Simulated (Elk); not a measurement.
# Cost against accuracy in the optics of BP

Settings are changed, step by step, from a base run on BP.

Method: DFT, PBE, all-electron APW+lo, Dirac cores, scalar-relativistic bands, independent-particle optical response without local fields, in Elk 11.2.3 (patched build).

Most raw output is cut from this account.

## Step 1: Starting point

It takes space group F-43m (No. 216, cubic). Conventional cell: a = 4.538 Å, b = 4.538 Å, c = 4.538 Å, α = 90.00°, β = 90.00°, γ = 90.00°. Nearest to P lie 4 B at 1.97 Å. B has 4 P at 1.97 Å nearest. Farther neighbours are not listed.

## Step 2: Ground state

First the ground state: is it a metal or has it a gap?

This step: DFT, PBE, all-electron APW+lo, Dirac cores, scalar-relativistic bands, ground state (Elk 11.2.3 (patched build)).

Input file elk.in:

```
tasks
  0
  120

xctype
  20

nempty
  12

lorbcnd
  .true.

rgkmax
  7.0

swidth
  0.0018375

maxscl
  100

epsengy
  1e-05

sppath
  './'

avec
  0.000000000000 4.287788576776 4.287788576776
  4.287788576776 0.000000000000 4.287788576776
  4.287788576776 4.287788576776 0.000000000000

atoms
  2
  'P.in'
  1
  0.750000000000 0.750000000000 0.750000000000   0.000 0.000 0.000
  'B.in'
  1
  0.000000000000 0.000000000000 0.000000000000   0.000 0.000 0.000

ngridk
  13 13 13
```

Run with:

```
OMP_NUM_THREADS=4 elk
```

The job ended after 17 s (4 threads of Arm Neoverse V2, shared host; peak memory 0.1 GiB).

Numbers from this step:

* total energy: -367.0 Ha
* Fermi energy: 8.819 eV
* DOS at the Fermi level: 6.72e-7 states/eV/cell
* gap on the k-mesh: 1.272 eV
* direct gap on the mesh: 3.415 eV

There is a gap, 1.27 eV on this mesh (points off the mesh can give less), so no carriers' term is needed.

## Step 3: Independent particles

The spectrum is a sum over vertical transitions between filled and empty bands at the fixed density, so many empty bands are needed.

This step: DFT, PBE, all-electron APW+lo, Dirac cores, scalar-relativistic bands, independent-particle optical response without local fields (Elk 11.2.3 (patched build)).

elk.in, as its differences from that of step 2:

```diff
@@ -1,4 +1,6 @@
 tasks
-  0
-  120
+  121
+
+optcomp
+  1 1
 
@@ -17,9 +19,7 @@
 swidth
-  0.0018375
+  0.0055124
 
-maxscl
-  100
-
-epsengy
-  1e-05
+wplot
+  400 100 0
+  0.0 0.51449
```

Run with:

```
OMP_NUM_THREADS=4 elk
```

Elapsed: 1.4 s, on 4 threads; peak memory 0.04 GiB.

Numbers from this step:

* electronic dielectric constant ε∞, mean over x, y and z (by symmetry where fewer were run): 9.265
* main peak of Im epsilon, first axis: 5.786 eV

The Im ε, E ∥ x has structure finer than the step of the table below, so its rows give means over 0.25 eV, whole bins alone (the curve runs from 0 to 14.0 eV). Peaks (eV: height): 5.775: 32.0, 6.650: 25.4.

Values under the direct gap are tails of Lorentzian lines. The Im ε, E ∥ x by photon energy; means over each step:

```csv
photon energy (eV),"Im ε, E ∥ x"
0.25,0.0181
0.50,0.0367
0.75,0.0564
1.00,0.0777
1.25,0.102
1.50,0.129
1.75,0.161
2.00,0.201
2.25,0.252
2.50,0.321
2.75,0.425
3.00,0.607
3.25,1.07
3.50,2.01
3.75,4.18
4.00,5.11
4.25,5.38
4.50,7.54
4.75,9.94
5.00,10.6
5.25,15.1
5.50,23.1
5.75,30.8
6.00,24.0
6.25,18.4
6.50,23.0
6.75,21.6
7.00,14.5
7.25,11.7
7.50,8.50
7.75,6.01
8.00,5.69
8.25,5.08
8.50,5.35
8.75,6.29
9.00,6.45
9.25,5.13
9.50,4.61
9.75,3.88
10.00,3.09
10.25,2.36
10.50,1.90
10.75,1.69
11.00,2.02
11.25,2.19
11.50,2.09
11.75,2.03
12.00,2.02
12.25,1.99
12.50,1.59
12.75,1.18
13.00,1.11
13.25,1.12
13.50,1.23
13.75,1.10
```

## Step 4: RPA with local fields with scissors of 1.5 eV

The induced potential is part of this response.

This step: DFT, PBE, all-electron APW+lo, Dirac cores, scalar-relativistic bands, RPA, optical limit (Elk 11.2.3 (patched build)).

elk.in, as its differences from that of step 3:

```diff
@@ -1,3 +1,9 @@
 tasks
-  121
+  320
+
+fxctype
+  1
+
+gmaxrf
+  2.0
 
@@ -25,2 +31,5 @@
 
+scissor
+  0.055124
+
 sppath
```

Run with:

```
OMP_NUM_THREADS=4 elk
```

Elapsed: 36 s, on 4 threads; peak memory 0.04 GiB.

This step gave:

| Quantity | Value |
| --- | --- |
| electronic dielectric constant ε∞, mean over x, y and z (by symmetry where fewer were run) | 7.319 |
| main peak of Im epsilon, first axis | 7.303 eV |

The runs together. Im ε against photon energy; read off at these points:

```csv
photon energy (eV),base run,RPA with local fields with scissors of 1.5 eV
0.000,0,-
0.250,0.0181,0.00821
0.500,0.0367,0.0165
0.750,0.0563,0.0251
1.000,0.0776,0.0341
1.250,0.101,0.0437
1.500,0.129,0.0540
1.750,0.161,0.0652
2.000,0.201,0.0777
2.250,0.251,0.0918
2.500,0.320,0.108
2.750,0.422,0.127
3.000,0.597,0.150
3.250,1.03,0.177
3.500,1.93,0.212
3.750,4.20,0.257
4.000,4.99,0.319
4.250,5.37,0.411
4.500,7.41,0.572
4.750,9.95,0.974
5.000,10.4,1.80
5.250,14.9,3.87
5.500,23.0,4.63
5.750,31.7,4.98
6.000,23.7,6.81
6.250,18.1,9.15
6.500,23.2,9.59
6.650,25.4,11.7
6.750,21.9,13.7
7.000,14.3,20.7
7.250,11.7,29.1
7.315,11.3,29.6
7.500,8.47,22.5
7.750,5.92,16.6
8.000,5.72,21.0
8.155,5.44,24.1
8.250,5.07,21.9
8.500,5.39,14.3
8.750,6.34,11.7
9.000,6.62,8.77
9.250,5.02,6.04
9.500,4.65,5.65
9.750,3.89,4.91
10.000,3.10,5.00
10.250,2.35,5.93
10.500,1.91,6.67
10.750,1.66,5.10
11.000,2.03,4.84
11.250,2.22,4.08
11.500,2.12,3.24
11.750,2.02,2.50
12.000,2.02,1.97
12.250,2.04,1.64
12.500,1.59,1.97
12.750,1.16,2.23
13.000,1.10,2.15
13.250,1.12,2.06
13.500,1.26,2.08
13.750,1.10,2.12
```

ε∞ goes from 9.27 to 7.32 and the main peak goes from 5.79 to 7.30 eV, at 2.9 times the base run's time with the bands' step included (this step alone took 36 s, against 1.4 s). Kernel and scissors change together here, so their effects are mixed.

## Step 5: RPA with local fields with scissors of 2 eV

elk.in, as its differences from that of step 4:

```diff
@@ -32,3 +32,3 @@
 scissor
-  0.055124
+  0.073499
```

Run with:

```
OMP_NUM_THREADS=4 elk
```

Run time: 36 s. Hardware: 4 threads; peak memory 0.04 GiB; 2.2 min of CPU time.

Numbers from this step:

- electronic dielectric constant ε∞, mean over x, y and z (by symmetry where fewer were run): 6.945
- main peak of Im epsilon, first axis: 7.803 eV

The runs together. Table of Im ε by photon energy; read off at these points:

```csv
photon energy (eV),base run,RPA with local fields with scissors of 2 eV
0.00,0,-
0.50,0.0367,0.0135
1.00,0.0776,0.0277
1.50,0.129,0.0435
2.00,0.201,0.0619
2.50,0.320,0.0846
3.00,0.597,0.114
3.50,1.93,0.155
4.00,4.99,0.216
4.50,7.41,0.323
5.00,10.4,0.576
5.50,23.0,1.80
5.77,31.9,4.11
6.00,23.7,4.64
6.50,23.2,6.82
6.65,25.4,9.06
7.00,14.3,9.58
7.50,8.47,20.7
7.80,5.82,29.7
8.00,5.72,22.5
8.50,5.39,21.0
8.68,6.08,24.1
9.00,6.62,14.3
9.50,4.65,8.78
10.00,3.10,5.66
10.50,1.91,5.01
11.00,2.03,6.67
11.50,2.12,4.84
12.00,2.02,3.25
12.50,1.59,1.98
13.00,1.10,1.97
13.50,1.26,2.16
```

ε∞ goes from 9.27 to 6.94 and the main peak goes from 5.79 to 7.80 eV, at 2.9 times the base run's time with the bands' step included (this step alone took 36 s, against 1.4 s). Kernel and scissors change together here, so their effects are mixed.

## Step 6: RPA with local fields with scissors of 3 eV

elk.in, as its differences from that of step 5:

```diff
@@ -32,3 +32,3 @@
 scissor
-  0.073499
+  0.110248
```

Run with:

```
OMP_NUM_THREADS=4 elk
```

It took 35 s on 4 threads; peak memory 0.04 GiB.

Numbers from this step:

```
electronic dielectric constant ε∞, mean over x, y and z (by symmetry where fewer were run) : 6.319
main peak of Im epsilon, first axis                                                        : 8.803 eV
```

The runs together. The Im ε by photon energy; read off at these points:

```csv
photon energy (eV),base run,RPA with local fields with scissors of 3 eV
0.000,0,-
0.250,0.0181,0.00467
0.500,0.0367,0.00939
0.750,0.0563,0.0142
1.000,0.0776,0.0192
1.250,0.101,0.0243
1.500,0.129,0.0297
1.750,0.161,0.0355
2.000,0.201,0.0416
2.250,0.251,0.0482
2.500,0.320,0.0555
2.750,0.422,0.0634
3.000,0.597,0.0723
3.250,1.03,0.0823
3.500,1.93,0.0937
3.750,4.20,0.107
4.000,4.99,0.122
4.250,5.37,0.140
4.500,7.41,0.162
4.750,9.95,0.189
5.000,10.4,0.223
5.250,14.9,0.267
5.500,23.0,0.329
5.750,31.7,0.421
6.000,23.7,0.581
6.250,18.1,0.983
6.500,23.2,1.81
6.650,25.4,2.81
6.750,21.9,3.89
7.000,14.3,4.64
7.250,11.7,4.99
7.500,8.47,6.82
7.750,5.92,9.16
8.000,5.72,9.60
8.250,5.07,13.7
8.500,5.39,20.7
8.750,6.34,29.2
8.820,6.48,29.6
9.000,6.62,22.5
9.250,5.02,16.6
9.500,4.65,21.0
9.660,4.20,24.1
9.750,3.89,22.0
10.000,3.10,14.3
10.250,2.35,11.7
10.500,1.91,8.81
10.750,1.66,6.06
11.000,2.03,5.67
11.250,2.22,4.93
11.500,2.12,5.02
11.750,2.02,5.95
12.000,2.02,6.69
12.250,2.04,5.12
12.500,1.59,4.86
12.750,1.16,4.10
13.000,1.10,3.26
13.250,1.12,2.52
13.500,1.26,1.99
13.750,1.10,1.65
```

ε∞ goes from 9.27 to 6.32 and the main peak goes from 5.79 to 8.80 eV, at 2.9 times the base run's time with the bands' step included (this step alone took 35 s, against 1.4 s). Kernel and scissors change together here, so their effects are mixed.

## Step 7: The ladder

Times include the step that made the bands; memory is that of the last step alone.

Times are for 4 threads of Arm Neoverse V2, shared host. The series side by side:

```csv
no.,run,"electronic dielectric constant ε∞, mean over x, y and z (by symmetry where fewer were run)","main peak of Im epsilon, first axis (eV)",time,memory (GiB)
1,independent particles,9.265,5.786,18 s,0.04
2,RPA with local fields with scissors of 1.5 eV,7.319,7.303,53 s,0.04
3,RPA with local fields with scissors of 2 eV,6.945,7.803,53 s,0.04
4,RPA with local fields with scissors of 3 eV,6.319,8.803,52 s,0.04
```

## Step 8: Summary of results

| Property | Result |
| --- | --- |
| electronic dielectric constant ε∞, mean over x, y and z (by symmetry where fewer were run) (independent particles) | 9.27 |
| main peak of Im epsilon, first axis | 5.79 eV |

In words: ε∞ moves most in “RPA with local fields with scissors of 3 eV” (-32 %), “RPA with local fields with scissors of 2 eV” (-25 %) and “RPA with local fields with scissors of 1.5 eV” (-21 %). On the mesh the gap is 1.27 eV and the least direct gap 3.41 eV, so on this mesh the band edges lie at different points. Across the runs of step 7 the electronic dielectric constant ε∞, mean over x, y and z (by symmetry where fewer were run) runs from 6.32 (RPA with local fields with scissors of 3 eV) to 9.27 (independent particles), while the wall time spans a factor of 2.9. In the base spectrum excitons and phonon-assisted transitions are missing, and so are local fields; PBE gaps are as a rule too small, which pulls the onset down and ε∞ up. The sum runs over mesh points, so small or evenly spaced maxima can still be ripples of the mesh.

[Machine, clock and banner lines and Python warnings are left out of the logs.]

[Logs are printed without paths, hosts, clocks, repeated set-up lines and the standing remarks that a program may print on its own settings, such as how far it seeks lower states.]

[Hosts, paths, dates, database ids (printed as entryN), source tags and the programs' standing remarks are cut or masked in the printed files.]
